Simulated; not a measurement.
# Charge state 0 of C_Si-V_C (Si site 2) axial in SiC (P6_3mc), part 2 of 2

How does the lattice of SiC (P6_3mc) respond to C_Si-V_C (Si site 2) axial at charge 0, and which states lie at the filling edge? The model is a cell of 96 host atoms with 1 site emptied and 1 C put on a site of the host.

Plane-wave PAW DFT, PBE; relaxation and single points of a defect supercell.

So far. Step 2 (Relaxing the atoms, PBE): Among the atoms that came to bonding distance: C65–C80 1.57 Å (from 1.90); C88–C80 1.57 Å (from 1.90); C90–C80 1.56 Å (from 1.90).

### 3. Single point on the relaxed structure

Level of this step: plane-wave PAW DFT, PBE; single point of a neutral defect supercell on the structure relaxed with PBE.

This run also reports how far each state near the gap is spread, and the spin density at the nuclei.

File q0_M2.point/input.yaml:

```yaml
crystal:
  checkpoint: "../q0_M2.relax_smeared.run"
  host: checkpoint
basis:
  ecutwfc: 420
  xc_grid: 2
hamiltonian:
  xc: pbe
kpoints:
  mp_grid: { grid: [1, 1, 1] }
magnetization:
  spin_polarized: true
  initial_magnetization: 2
  spin_locking: { lock_magnetization: hard }
scf:
  occupations: { method: fermi_dirac, width: 0.01 }
  max_iter: 60
output:
  forces: true
  eigenvalues: true
  charged_corrections:
    epsilon: [7.02, 7.02, 7.32]
    static_epsilon: [10.34, 10.34, 11.03]
    defect_position: [0.666667, 0.5, 0.843921]
  eigenstates: { localisation: true }
  populations: true
  efg: {}
  band_densities: [{ bands: [v1, v1] }, { bands: [c1, c1] }]
  write_density: true
  write_potential: true
  volumetric_format: npy
checkpoint:
  read: "../q0_M2.relax_smeared.run"
  write: "../q0_M2.point.run"
  compress: false
  write_wavefunctions: false
  write_every: 100000
```

On the command line:

```sh
> dft run input.yaml --threads 4 --pin off --max-ram 9420MiB --backend cpu --events-out ev --progress --plain --runs-dir out
```

Numbers of over 12 decimals in the logs are rounded to 6 here.

Log:

```text
[...]
crystal.checkpoint: the structure is that of <dir>, a `relax` run, at its step 24: its result, under pbe at a charge of 0 e; 95 atoms read, 0 with a starting moment; crystal.structure_sha256 for this input is
[...]
Crystal: 95 atoms, lattice volume = 1007.783 Å³
Basis set: ecut = 420 eV, 19671 PW (Γ), exchange–correlation on 144×144×144 points (8 copies of the dense FFT grid, shifted against one another)
Bands: 286, of which v1, the nominal top of the filled ones, is band 190 counted from 1 (189 counted from 0)
Symmetry: 1 space group operations
[...]
k-points: 1
[...]
Stability of the state it starts from, as read at its close in the collinear treatment: not read negative (Ritz values of 1 − χ₀K, real part plus size of imaginary part, from 0.90 to 1.5, by its mixing steps under no symmetry); [...]
Starting moments: Σ|m| = 2 μB on 95 of 95 sites; this step starts from the density that it was given
[...]
SCF iter   1: F=—  HF=-41940.456183 eV  |F-HF|=—  |Δ(HF+E_count)|=         —  Δρ=3.86e-7 (↑3.77e-7 ↓3.86e-7)  dr2=4.48e-9  dr2_m=4.58e-10  M=2.000 μB ∫|m|=2.212 μB  β_m=0.30  ethr=3.71e-12  ⟨swp⟩=5.0  Hψ=1365  notcnv=0
[...]
SCF iter   2: F=-41940.456183 eV  HF=-41940.456183 eV  |F-HF|=7.49e-10  |Δ(HF+E_count)|=  4.80e-10  Δρ=2.76e-7 (↑2.69e-7 ↓2.76e-7)  dr2=1.72e-9  dr2_m=3.09e-10  M=2.000 μB ∫|m|=2.212 μB  ethr=1.18e-12  ⟨swp⟩=6.0  Hψ=2385  notcnv=0
SCF 1 converged in 2 iterations: F = -41940.456183 eV  dr2 = 1.72e-9
[...]
SCF converged after 2 iterations
[...]
Magnetization: 2.0000 μB (191.0000 up, 189.0000 down)
Absolute magnetization: 2.2173 μB (∫|ρ↑−ρ↓|, with the PAW one-centre terms)
[...]
Per-site moments (μB) at R_I (Å): [(0.000501701, 0.780884), (0.00081198, 0.779949), (0.0010338, 0.780349), [... 92 left out ...]
Free energy (F): -41940.456183 eV
[...]
Internal energy: -41940.456183 eV  (E = F + TS)
E sigma→0 (E₀):  -41940.456183 eV
Fermi energy:    10.860469 (↑ 11.105987, ↓ 10.005779) eV
[...]
--- Forces (eV/Å), atoms counted from 1 ---
  atom   1  Si    -0.00034333    -0.00003151    -0.00035591
  atom   2  Si    -0.00006317     0.00017271    -0.00037759
  [... 52 atoms left out ...]
  atom  55  Si     0.00016335    -0.00044935    -0.00061379
  [... 3 atoms left out ...]
  atom  59  Si    -0.00577345    -0.00352101     0.00019573
  [... 5 atoms left out ...]
  atom  65  C     -0.00144863     0.00040268    -0.00225131
  [... 4 atoms left out ...]
  atom  70  C      0.00234652    -0.00081850    -0.00068464
  [... 9 atoms left out ...]
  atom  80  C      0.00093138    -0.00288919     0.00098319
  [... 1 atom left out ...]
  atom  82  Si     0.00711634     0.00330931     0.00140876
  [... 1 atom left out ...]
  atom  84  Si    -0.00653053    -0.00210211     0.00089860
  [... 3 atoms left out ...]
  atom  88  C     -0.00053383    -0.00014114    -0.00195515
  [... 1 atom left out ...]
  atom  90  C     -0.00034083     0.00210518    -0.00201788
  [... 4 atoms left out ...]
  atom  95  C      0.00058684     0.00178610    -0.00032053
  max |Σ_I F_I| component: 5.81e-6 eV/Å
--- PAW observables at the nuclei: V_zz in 10²¹ V/m², potentials from the cell's mean, atoms counted from 1 ---
  [... 108 lines on atoms farther from the defect left out ...]
  atom  55  Si V_zz =    -0.913019   η = 0.7432   by run symmetry: allowed
            electrostatic potential = -1361.523534 V   contact ρ = 12807.274965 e/Å³   contact ρ_s (e/Å³): all electrons +0.099950, valence +0.100927
  [... 6 lines on atoms farther from the defect left out ...]
  atom  59  Si V_zz =    +3.615038   η = 0.4236   by run symmetry: allowed
[...]
atom  65  C  V_zz =    +1.555876   η = 0.4250   by run symmetry: allowed
[...]
atom  70  C  V_zz =    +0.983571   η = 0.3738   by run symmetry: allowed
[...]
atom  80  C  V_zz =    +0.123234   η = 0.2475   by run symmetry: allowed
[...]
atom  82  Si V_zz =    +2.092128   η = 0.1662   by run symmetry: allowed
[...]
atom  84  Si V_zz =    +3.627167   η = 0.4113   by run symmetry: allowed
[...]
atom  88  C  V_zz =    +1.557975   η = 0.4174   by run symmetry: allowed
[...]
atom  90  C  V_zz =    +1.554389   η = 0.4258   by run symmetry: allowed
[...]
atom  95  C  V_zz =    +0.985400   η = 0.3731   by run symmetry: allowed
[...]
--- Band table (eV) ---
[...]
--- Löwdin populations: 95 sites ---
  site symbol       q [e]    m [muB]
     0     Si      2.9418     0.0024
     1     Si      2.9409     0.0036
  [... 52 atoms left out ...]
    54     Si      2.9836     0.0184
  [... 3 atoms left out ...]
    58     Si      3.2179     0.0899
  [... 5 atoms left out ...]
    64      C      4.6724     0.0007
  [... 4 atoms left out ...]
    69      C      4.9375     0.0157
  [... 9 atoms left out ...]
    79      C      3.9974     0.4872
  [... 1 atom left out ...]
    81     Si      3.2704     0.3909
  [... 1 atom left out ...]
    83     Si      3.2181     0.0851
  [... 3 atoms left out ...]
    87      C      4.6708     0.0018
  [... 1 atom left out ...]
    89      C      4.6723     0.0007
  [... 4 atoms left out ...]
    94      C      4.9376     0.0166
  spilling = 0.009762 (of n_electrons = 380.000000)
--- Band densities, each state counted as filled ---
  window                                       electrons  max residual (eV)  cut levels
  bands: [v1, v1]                    1.000000 + 1.000000             5.8e-6           0
  bands: [c1, c1]                    1.000000 + 1.000000             7.3e-6           0
```

It took 37 s on 4 threads of Arm Neoverse N1, shared host; peak memory 1.7 GiB; 2.4 min of CPU time.

From eigenstates.tsv, first k-point; energies on the run's zero. The participation number counts the atoms that a state is spread over, of 95; bands count from 0.

| spin | band | energy (eV) | occupation | participation | largest share on | share |
| --- | --- | --- | --- | --- | --- | --- |
| down | 183 | 8.392 | 1.00 | 61.5 | C45 | 0.03 |
| down | 184 | 8.550 | 1.00 | 49.4 | C40 | 0.04 |
| down | 185 | 8.572 | 1.00 | 54.8 | C40 | 0.04 |
| down | 186 | 8.970 | 1.00 | 62.1 | C47 | 0.02 |
| down | 187 | 9.082 | 1.00 | 61.0 | C67 | 0.03 |
| down | 188 | 9.093 | 1.00 | 62.4 | C93 | 0.03 |
| down | 189 | 10.916 | 0.00 | 17.4 | C80 | 0.21 |
| down | 190 | 11.260 | 0.00 | 23.9 | Si82 | 0.15 |
| down | 191 | 11.456 | 0.00 | 73.0 | Si59 | 0.04 |
| down | 192 | 11.579 | 0.00 | 62.7 | Si55 | 0.03 |
| down | 193 | 11.602 | 0.00 | 84.1 | Si8 | 0.02 |
| up | 185 | 8.557 | 1.00 | 51.5 | C40 | 0.04 |
| up | 186 | 8.916 | 1.00 | 58.7 | C80 | 0.04 |
| up | 187 | 9.069 | 1.00 | 60.4 | C93 | 0.03 |
| up | 188 | 9.075 | 1.00 | 60.7 | C67 | 0.03 |
| up | 189 | 10.402 | 1.00 | 11.0 | C80 | 0.27 |
| up | 190 | 10.805 | 1.00 | 11.6 | Si82 | 0.23 |
| up | 191 | 11.407 | 0.00 | 61.0 | Si84 | 0.05 |
| up | 192 | 11.540 | 0.00 | 73.2 | Si82 | 0.04 |
| up | 193 | 11.557 | 0.00 | 76.8 | Si32 | 0.02 |
| up | 194 | 11.576 | 0.00 | 79.3 | Si57 | 0.02 |
| up | 195 | 11.595 | 0.00 | 71.6 | Si82 | 0.04 |

Under PBE at the zone centre alone, the highest filled state is spin up, spread over 12 of 95 atoms, and the lowest empty one, 0.11 eV above it, is spin down, spread over 17 of 95 atoms.

Valence electrons by atom (Löwdin), nearest atoms first, with the excess over far atoms of the same element, which can also hold differences between inequivalent host sites (the log counts sites from 0):

| atom | distance from the centre (Å) | electrons | excess |
| --- | --- | --- | --- |
| C80 | 1.44 | 3.997 | -0.978 |
| C65 | 2.22 | 4.672 | -0.303 |
| C88 | 2.22 | 4.671 | -0.304 |
| C90 | 2.22 | 4.672 | -0.303 |
| Si59 | 2.32 | 3.218 | 0.267 |
| Si84 | 2.32 | 3.218 | 0.268 |
| Si82 | 2.45 | 3.270 | 0.320 |
| C70 | 3.13 | 4.937 | -0.038 |

The largest moments in the atoms' spheres: C80 0.20, Si82 0.08, C72 0.03, C46 0.03, C85 0.02, Si59 0.02 μB.

Contact couplings A = (2/3) μ0 ge μB gN μN ρs / (2S h), for each element's most abundant magnetic isotope:

| atom | isotope | distance from the centre (Å) | contact spin density (e/Å³) | A (MHz) |
| --- | --- | --- | --- | --- |
| Si82 | 29Si | 2.45 | 2.60 | -171.0 |
| Si59 | 29Si | 2.32 | 0.489 | -32.2 |
| C80 | 13C | 1.44 | 0.343 | 28.6 |
| Si84 | 29Si | 2.32 | 0.424 | -27.9 |
| Si75 | 29Si | 3.92 | 0.407 | -26.8 |
| Si50 | 29Si | 3.91 | 0.406 | -26.8 |
| Si73 | 29Si | 3.92 | 0.402 | -26.5 |
| C85 | 13C | 3.96 | 0.277 | 23.1 |
| C46 | 13C | 3.23 | 0.220 | 18.3 |
| C72 | 13C | 3.23 | 0.218 | 18.1 |

Spin density in the ac plane at fractional y = 0.500, through the centre, with atoms of Si and C within 0.45 Å of it.

Ten even steps from '0' (-0.01 e/Å³) to '9' (0.39 e/Å³), each cell a mean:
```
000000000000000133200011100000
000000000000000122100000000000
000000000000000000000000000000
000000000000000000000000000000
000000000000000000112100000000
000000000000000000157310000000
000000000000000000058200000000
000000000000000000159300000000
000000000000000100146300000000
000000000000001100012100000000
000000000000000000000000000000
000000000000000000000000000000
000000000000000000000000000000
000000000000000000000000000000
000000000000000000000000000000
000000000000000000000000000000
000000000000000000000000000000
000000000000000000000000000000
000000000000000000000000000000
000000000000000110000000000000
000000000000000000000000000000
000000000000000000000000000000
000000000000000011100011100000
000000000000000023200012110000
```
Columns run along a (10.7 Å), rows up along c (10.1 Å). Atoms in or near the plane, at fractional coordinates: Si at (0.00, 0.50), Si at (0.33, 0.25), Si at (0.17, 0.75), Si at (0.00, 0.00), C at (0.00, 0.19), C at (0.00, 0.69), C at (0.33, 0.44), C at (0.17, 0.94), Si at (0.50, 0.50), Si at (0.83, 0.25), C at (0.67, 0.70), Si at (0.50, 0.01), C at (0.50, 0.19), C at (0.52, 0.69) and more.

Electrostatic potential energy in the ac plane at fractional y = 0.500, through the centre, with atoms of Si and C within 0.45 Å of it. With pseudopotentials it is smooth inside the atoms' cores, unlike the true potential.

Values in eV, 13 rows by 16 columns, each cell a mean:
```
-30  -4 -42 -24  10  12   7 -20 -25   4  13  12  11  12   7 -21
  8   8 -10  -3  11  13  12   9   9  12  13  13  13  13  12   9
 10   1 -30 -21   6  11  11  11  10  12   8  10  13  12  11  10
-29  -5 -41 -30   6  11  10  -3 -37  -8 -40 -23  10  12  10 -16
-24   6   3   5  11  13  12   0 -28  -2 -14  -4  11  13  11 -12
-18   4  11  11  12  12   9 -10 -17   4  11  11  12  12   9 -11
-47  -4  11  11   2 -23  -2 -35 -47  -5  11  11   3 -20  -3 -36
 -6   8  12  12  -4 -40  -4  -2  -7   8  12  12  -4 -42  -5  -2
 11  12  12  11   2 -10   4  11  11  11  12  11   2 -10   3  11
 -2  10  11   8 -22 -51 -17  -1  -4  10  11   9 -20 -51 -19   1
-42   6  12  11  -3 -19  -2 -29 -40   7  12  11  -2 -20  -2 -27
 -4   9  13  13  11  10   9  -1  -4  10  13  12  11  10  10   1
-41  -3   6   8  11  11   3 -35 -42  -1  12  11  10  11   5 -31
```
Columns run along a (10.7 Å; values clipped at the 3rd and 97th percentile), rows up along c (10.1 Å). Atoms in or near the plane, at fractional coordinates: Si at (0.00, 0.50), Si at (0.33, 0.25), Si at (0.17, 0.75), Si at (0.00, 0.00), C at (0.00, 0.19), C at (0.00, 0.69), C at (0.33, 0.44), C at (0.17, 0.94), Si at (0.50, 0.50), Si at (0.83, 0.25), C at (0.67, 0.70), Si at (0.50, 0.01), C at (0.50, 0.19), C at (0.52, 0.69) and more.

Valence density in the ac plane at fractional y = 0.500, through the centre, with atoms of Si and C within 0.45 Å of it. It is the smooth field of the valence electrons, not physical close to the nuclei.

Ten even steps from '_' (0.0 e/Å³) to '@' (1.8 e/Å³), each cell a mean:
```
__::==**%%@@##--..______......__......____......______......
....--**@@@@##--..________..........____________________....
____..--**%%++::____________________________________________
____..::--==--..____________________________________________
........::::....______________________....________________..
------::______..__________..::----::--====--..________..::--
%%##++--..__....________..::**%%%%####%%%%**::________..==%%
@@%%++::........__________::**@@@@####%%%%**::________..++@@
%%++::..__________________..==##**==----==--..________..--**
==--..____________________..--==--::......______________::--
::....____________............::....______________........::
____..________..::--==----::______..________..::--==----::__
__....________::++%%%%##++--..__....________::==%%%%##++--..
......________..++@@@@%%==::........________..++@@@@%%==::..
______________..--**##++::..________________..--**%%++::..__
________________::--==--..____________________::--==--..____
..______________....::............____________....::........
==--..________....____..::--====--..________....____..::----
%%**--..______....____::==**%%@@**--..______....____::==**%%
@@##--..________......::--**@@@@##--..________......::--**@@
%%++::________________....--**##==::________________....--##
==--..__________________..::--==--..__________________..::==
::........________________......::..____________________..::
__..::--------..________....____......____......______....__
```
Columns run along a (10.7 Å), rows up along c (10.1 Å). Atoms in or near the plane, at fractional coordinates: Si at (0.00, 0.50), Si at (0.33, 0.25), Si at (0.17, 0.75), Si at (0.00, 0.00), C at (0.00, 0.19), C at (0.00, 0.69), C at (0.33, 0.44), C at (0.17, 0.94), Si at (0.50, 0.50), Si at (0.83, 0.25), C at (0.67, 0.70), Si at (0.50, 0.01), C at (0.50, 0.19), C at (0.52, 0.69) and more.

From the caveats of place-levels on the PBE run of this state at the zone centre alone, each cut to its opening words:

- charge 0 (2 μB): its only k-point is the zone centre, where a defect's energies can be off by tenths of an eV or more
- charge 0 (2 μB): its displacements don't fall off away from the defect: farther atoms stand 0.014 Å off the host's places

### 4. Outcome

| Quantity | Value |
| --- | --- |
| charge | 0 |
| total moment | 2.00 μB, locked in the input |
| energy over the lowest state of this charge, uncorrected | 0.20 eV |
| energy gained in the first finished relaxation of this state as set up | 4.98 eV, from the randomly displaced start |
| largest displacement from the ideal sites | 0.49 Å |
| atoms nearest to the centre | C 1.44, C 2.22, C 2.22, C 2.22, Si 2.32, Si 2.32 Å |
| highest filled state at the first k-point | spin up, spread over 12 of 95 atoms |
| lowest empty state at the first k-point | 0.11 eV above it, spin down, spread over 17 of 95 atoms |
| largest contact hyperfine coupling | -171 MHz (29Si, Si82) |

**Reading.** At charge 0 the cell relaxes by 4.98 eV from its start (a figure that depends in part on that start) in its first finished relaxation; after the last one (PBE) atoms stand up to 0.49 Å from the ideal sites; at the first k-point the highest filled state is spread over 12 of 95 atoms and the lowest empty one lies 0.11 eV above it. place-levels (PBE) holds charge 0 at 0 μB (lowest) and 2 μB (0.07 eV over the lowest), and puts (+1/0) at 1.64 eV above the valence top, with a gap of 2.22 eV. Another run of this charge, with another spin or start, lies 0.20 eV lower under PBE at the zone centre alone, so this is not the ground state. The energy fell by 4.981 eV from the randomly displaced start; against the sites as typed, C80 ends farthest off, by 0.49 Å, once the mean shift is taken out. Keep in mind: sampling at the zone centre alone can move energies of charged and open-shell states by tenths of an eV or more in cells of this size; PBE makes the gap too small and tends to spread out bound carriers.

[Logs are printed without paths, hosts, clocks, repeated set-up lines and the standing remarks that a program may print on its own settings, such as how far it seeks lower states.]

[Hosts, paths, dates, database ids (printed as entryN), source tags and the programs' standing remarks are cut or masked in the printed files.]

[A defect's name tells the site on which it was built; relaxed atoms can leave that site.]

[For some hosts the program warned that the k-mesh of the response run may be too coarse for force constants and the static dielectric constant; such warnings are not shown here.]
